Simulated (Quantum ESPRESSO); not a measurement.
# NbB2 (P6/mmm): zone-centre phonons, part 2 of 2

Aim: the zone-centre modes of NbB2 (P6/mmm).

Quantum ESPRESSO 7.5; DFT LDA, scalar-relativistic, plane waves, PseudoDojo norm-conserving pseudopotentials.

So far. Step 2 (A probe with smearing): No gap opens on this mesh, so smearing is kept; the start stands at -4.5 GPa. Step 4 (Self-consistent run for the response): The cell stands at -0.049 GPa, close enough for phonons. The relaxed cell has a = 3.075, c = 3.277 Å (conventional setting).

The database entry behind the starting cell differs from later determinations by our own check (an axis about 1.2 % long against later determinations), so it need not match the best structure at ambient conditions.

### Step 5. Linear response at Γ

At q = 0 one unit cell holds all displacements; symmetry groups them into irreducible representations that are solved one by one. With smeared occupations no response to a homogeneous field can be asked.

Contents of ph.in:

```
phonons
 &inputph
    prefix='x',
    outdir='./tmp',
    fildyn='g.dyn',
    tr2_ph=1.0d-18,
    alpha_mix(1)=0.4,
    nmix_ph=8,
 /
0.000000000000 0.000000000000 0.000000000000
```

Launch:

```sh
> OMP_NUM_THREADS=1 mpirun -n 4 ph.x -nk 4 -in ph.in > ph.out
```

Output:

```text
[banners, grids, parts of the stress and lines that vanish by symmetry left out]
[banner, memory and clock lines left out]
Program PHONON v.7.5

     ./tmp/x.save/

     IMPORTANT: XC functional enforced from input :
     Exchange-correlation= PW
                           (   1   4   0   0   0   0   0)
     Any further DFT definition will be discarded
     Please, verify this is what you really want

     G-vector sticks info

     Reading collected, re-writing distributed wavefunctions in ./tmp/

     Number and degeneracy of irreps per q-point
       N         xq(1)         xq(2)         xq(3)   N irreps
       1   0.000000000   0.000000000   0.000000000       6
        1   2   1   1   2   2

     Calculation of q =    0.0000000   0.0000000   0.0000000

     phonons

     bravais-lattice index     =            0
     lattice parameter (alat)  =       5.8115  a.u.
     unit-cell volume          =     181.1131 (a.u.)^3
     number of atoms/cell      =            3
     number of atomic types    =            2
     kinetic-energy cut-off    =      82.0000  Ry
     charge density cut-off    =     328.0000  Ry
     convergence threshold     =      1.0E-18
     beta                      =       0.4000
     number of iterations used =            8
     Exchange-correlation= PW
                           (   1   4   0   0   0   0   0)

     celldm(1)=    5.81145  celldm(2)=    0.00000  celldm(3)=    0.00000
     celldm(4)=    0.00000  celldm(5)=    0.00000  celldm(6)=    0.00000

     crystal axes: (cart. coord. in units of alat)
               a(1) = (  1.0000  0.0000  0.0000 )
               a(2) = ( -0.5000  0.8660  0.0000 )
               a(3) = (  0.0000  0.0000  1.0655 )

     reciprocal axes: (cart. coord. in units 2 pi/alat)
               b(1) = (  1.0000  0.5774 -0.0000 )
               b(2) = (  0.0000  1.1547  0.0000 )
               b(3) = (  0.0000 -0.0000  0.9385 )

     Atoms inside the unit cell:

     Cartesian axes

     site n.  atom      mass           positions (alat units)
        1  Nb     92.9064   tau(    1) = (    0.00000    0.00000    0.00000  )
        2  B      10.8100   tau(    2) = (   -0.00000    0.57735    0.53276  )
        3  B      10.8100   tau(    3) = (    0.50000    0.28868    0.53276  )

     Computing dynamical matrix for
                    q = (   0.0000000   0.0000000   0.0000000 )

     25 Sym.Ops. (with q -> -q+G )

     G cutoff =  280.5971  (  18131 G-vectors)     FFT grid: ( 36, 36, 36)

     number of k points=   189  Marzari-Vanderbilt smearing, width (Ry)=  0.0200

     PseudoPot. # 1 for Nb read from file:
     ./pseudo/Nb.upf
     Pseudo is Norm-conserving + core correction, Zval = 13.0
     Using radial grid of 1640 points,  6 beta functions with:
                l(1) =   0
                l(2) =   0
                l(3) =   1
                l(4) =   1
                l(5) =   2
                l(6) =   2

     PseudoPot. # 2 for B  read from file:
     ./pseudo/B.upf
     Pseudo is Norm-conserving + core correction, Zval =  3.0
     Using radial grid of 1498 points,  4 beta functions with:
                l(1) =   0
                l(2) =   0
                l(3) =   1
                l(4) =   1

     Mode symmetry, D_6h(6/mmm) point group:

     Atomic displacements:
     There are    6 irreducible representations

     Representation     1      1 modes -  To be done

     Representation     2      2 modes -  To be done

     Representation     3      1 modes -  To be done

     Representation     4      1 modes -  To be done

     Representation     5      2 modes -  To be done

     Representation     6      2 modes -  To be done

     Alpha used in Ewald sum =   2.8000

     Representation #   1 mode #   1

     Self-consistent Calculation
      iter #   1   av.it.:   5.0
      thresh= 1.000E-02 alpha_mix =  0.400 |ddv_scf|^2 =  6.082E-08
      iter #   2   av.it.:   9.7
      thresh= 2.466E-05 alpha_mix =  0.400 |ddv_scf|^2 =  1.388E-08
      iter #   3   av.it.:  10.2
      thresh= 1.178E-05 alpha_mix =  0.400 |ddv_scf|^2 =  1.718E-10
      iter #   4   av.it.:   9.9
      thresh= 1.311E-06 alpha_mix =  0.400 |ddv_scf|^2 =  9.897E-13
      iter #   5   av.it.:  10.6
      thresh= 9.948E-08 alpha_mix =  0.400 |ddv_scf|^2 =  2.453E-14
      iter #   6   av.it.:  10.8
      thresh= 1.566E-08 alpha_mix =  0.400 |ddv_scf|^2 =  3.901E-17
      iter #   7   av.it.:  10.5
      thresh= 6.246E-10 alpha_mix =  0.400 |ddv_scf|^2 =  6.951E-18
      iter #   8   av.it.:  10.6
      thresh= 2.637E-10 alpha_mix =  0.400 |ddv_scf|^2 =  1.554E-21

     End of self-consistent calculation

     Convergence has been achieved

     Representation #   2 modes #   2   3

     Self-consistent Calculation
      iter #   1   av.it.:   6.1
      thresh= 1.000E-02 alpha_mix =  0.400 |ddv_scf|^2 =  2.102E-07
      iter #   2   av.it.:  11.4
      thresh= 4.585E-05 alpha_mix =  0.400 |ddv_scf|^2 =  2.561E-08
      iter #   3   av.it.:  12.0
      thresh= 1.600E-05 alpha_mix =  0.400 |ddv_scf|^2 =  1.615E-10
      iter #   4   av.it.:  12.5
      thresh= 1.271E-06 alpha_mix =  0.400 |ddv_scf|^2 =  7.418E-12
      iter #   5   av.it.:  11.7
      thresh= 2.724E-07 alpha_mix =  0.400 |ddv_scf|^2 =  3.508E-13
      iter #   6   av.it.:  12.5
      thresh= 5.922E-08 alpha_mix =  0.400 |ddv_scf|^2 =  1.482E-15
[...]
End of self-consistent calculation

     Convergence has been achieved

     Representation #   3 mode #   4

     Self-consistent Calculation
[...]
End of self-consistent calculation

     Convergence has been achieved

     Representation #   4 mode #   5

     Self-consistent Calculation
[...]
End of self-consistent calculation

     Convergence has been achieved

     Representation #   5 modes #   6   7

     Self-consistent Calculation
[...]
End of self-consistent calculation

     Convergence has been achieved

     Representation #   6 modes #   8   9

     Self-consistent Calculation
[...]
iter #   3   av.it.:  11.9
      thresh= 5.898E-05 alpha_mix =  0.400 |ddv_scf|^2 =  7.190E-09
      iter #   4   av.it.:  12.8
      thresh= 8.479E-06 alpha_mix =  0.400 |ddv_scf|^2 =  2.334E-11
      iter #   5   av.it.:  12.2
      thresh= 4.831E-07 alpha_mix =  0.400 |ddv_scf|^2 =  4.158E-12
      iter #   6   av.it.:  12.7
      thresh= 2.039E-07 alpha_mix =  0.400 |ddv_scf|^2 =  1.878E-13
      iter #   7   av.it.:  12.7
      thresh= 4.334E-08 alpha_mix =  0.400 |ddv_scf|^2 =  1.351E-16
      iter #   8   av.it.:  12.0
      thresh= 1.162E-09 alpha_mix =  0.400 |ddv_scf|^2 =  3.717E-17
      iter #   9   av.it.:  12.2
      thresh= 6.097E-10 alpha_mix =  0.400 |ddv_scf|^2 =  2.733E-19

     End of self-consistent calculation

     Convergence has been achieved

     Number of q in the star =    1
     List of q in the star:
          1   0.000000000   0.000000000   0.000000000

     Diagonalizing the dynamical matrix

     q = (    0.000000000   0.000000000   0.000000000 )

 **************************************************************************
     freq (    1) =      -0.015181 [THz] =      -0.506390 [cm-1]
     freq (    2) =       0.007040 [THz] =       0.234846 [cm-1]
     freq (    3) =       0.007040 [THz] =       0.234846 [cm-1]
     freq (    4) =      12.995040 [THz] =     433.467877 [cm-1]
     freq (    5) =      12.995040 [THz] =     433.467877 [cm-1]
     freq (    6) =      14.829299 [THz] =     494.652165 [cm-1]
     freq (    7) =      16.831170 [THz] =     561.427388 [cm-1]
     freq (    8) =      24.314081 [THz] =     811.030446 [cm-1]
     freq (    9) =      24.314081 [THz] =     811.030446 [cm-1]
 **************************************************************************

     Mode symmetry, D_6h(6/mmm) point group:

     freq (   1-   1) =         -0.5  [cm-1]   --> A_2u            I
     freq (   2-   3) =          0.2  [cm-1]   --> E_1u            I
     freq (   4-   5) =        433.5  [cm-1]   --> E_1u            I
     freq (   6-   6) =        494.7  [cm-1]   --> A_2u            I
     freq (   7-   7) =        561.4  [cm-1]   --> B_1g
     freq (   8-   9) =        811.0  [cm-1]   --> E_2g            R
```

The job ended after 6.8 min (4 MPI ranks of Arm Neoverse V2, shared host).

Read from the output:

```
largest acoustic frequency at the zone centre before the sum rule : -0.51 cm⁻¹
highest optical zone-centre mode (no LO-TO term)                  : 811.0 cm⁻¹
lowest optical zone-centre mode                                   : 433.5 cm⁻¹
```

The acoustic modes at Γ come out as far as 0.5 cm⁻¹ from zero, where they should vanish, a small numerical error.

### Step 6. Modes with the sum rule

A rigid shift of the crystal must cost nothing, but grids and finite bases break this; the acoustic sum rule is imposed before the matrix is diagonalised again.

Contents of dynmat.in:

```
 &input
    fildyn='g.dyn',
    asr='crystal',
    fileig='dynmat.eig',
 /
```

Launch:

```sh
> dynmat.x -in dynmat.in > dynmat.out
```

Output:

```text
[banner, memory and clock lines left out]
Program DYNMAT v.7.5

     Reading Dynamical Matrix from file g.dyn
     ...Force constants read
     ...epsilon and Z* not read (not found on file)
     Acoustic Sum Rule: || Z*(ASR) - Z*(orig)|| =    0.000000E+00
     Acoustic Sum Rule: ||dyn(ASR) - dyn(orig)||=    2.060057E-06
     A direction for q was not specified:TO-LO splitting will be absent

     Polarizability (A^3 units)
     multiply by 1.000000 for Clausius-Mossotti correction
         0.000000    0.000000    0.000000
         0.000000    0.000000    0.000000
         0.000000    0.000000    0.000000

     IR activities are in (D/A)^2/amu units

# mode   [cm-1]    [THz]      IR
    1     -0.00   -0.0000    0.0000
    2     -0.00   -0.0000    0.0000
    3      0.00    0.0000    0.0000
    4    433.47   12.9950    0.0000
    5    433.47   12.9950    0.0000
    6    494.65   14.8293    0.0000
    7    561.43   16.8312    0.0000
    8    811.03   24.3141    0.0000
    9    811.03   24.3141    0.0000

[end of the log left out, with the tail of the file of modes that dynmat.x writes under the same name]
```

Run time: 0.46 s. Hardware: 1 thread.

Unit eigenvectors of the mass-weighted matrix after the sum rule; no LO-TO term. Modes at Γ, with each element's share of the kinetic energy:

```
mode  frequency (cm⁻¹)  symmetry  Nb %  B %
   1               0.0  acoustic    81   19
   2               0.0  acoustic    81   19
   3               0.0  acoustic    81   19
   4             433.5       E1u    19   81
   5             433.5       E1u    19   81
   6             494.6       A2u    19   81
   7             561.4       B1g     0  100
   8             811.0       E2g     0  100
   9             811.0       E2g     0  100
```

Displacements in mode 5 (433.5 cm⁻¹), the largest set to 1:
```
Nb1 -0.23  0.21  0.00
B2   1.00 -0.92  0.00
B3   1.00 -0.92  0.00
```

Displacements in mode 9 (811.0 cm⁻¹), the largest set to 1:
```
Nb1  0.00  0.00  0.00
B2   1.00 -0.51  0.00
B3  -1.00  0.51  0.00
```

The rule moves no optical mode by more than 0.1 cm⁻¹.

### Step 7. What came out

```json
{
 "space group after relaxation": "P6/mmm",
 "volume per atom": "8.95 Å³",
 "highest optical zone-centre mode (no LO-TO term)": "811.0 cm⁻¹",
 "lowest optical zone-centre mode": "433.5 cm⁻¹",
 "imaginary optical modes at the zone centre (no q mesh in this session)": "none"
}
```

What this shows: At the LDA level the optical modes of NbB2 (P6/mmm) at the zone centre run from 433 to 811 cm⁻¹. Of the 6 optical modes, 3 are infrared active alone, 1 is silent and 2 are Raman active alone; inversion symmetry keeps the two sets apart. Left out of this account: PBE with PseudoDojo NC, since it is gradient-corrected and no frozen-mode check or second program bears its response out; PBEsol with PseudoDojo NC, since it is gradient-corrected and no frozen-mode check or second program bears its response out. What is said of the levels holds for those shown. These are harmonic frequencies at zero temperature: anharmonic shifts and linewidths and thermal expansion are left out. In a metal the frequencies hang on the k mesh and the smearing, most of all near Kohn anomalies. The runs are without spin polarisation, although the cell has an odd electron count or an open d or f shell, so a magnetic state was not tested.

[Host names and launcher messages were left out of these logs when they were recorded.]

[Logs are printed without paths, hosts, clocks, repeated set-up lines and the standing remarks that a program may print on its own settings, such as how far it seeks lower states.]

[Hosts, paths, dates, database ids (printed as entryN), source tags and the programs' standing remarks are cut or masked in the printed files.]
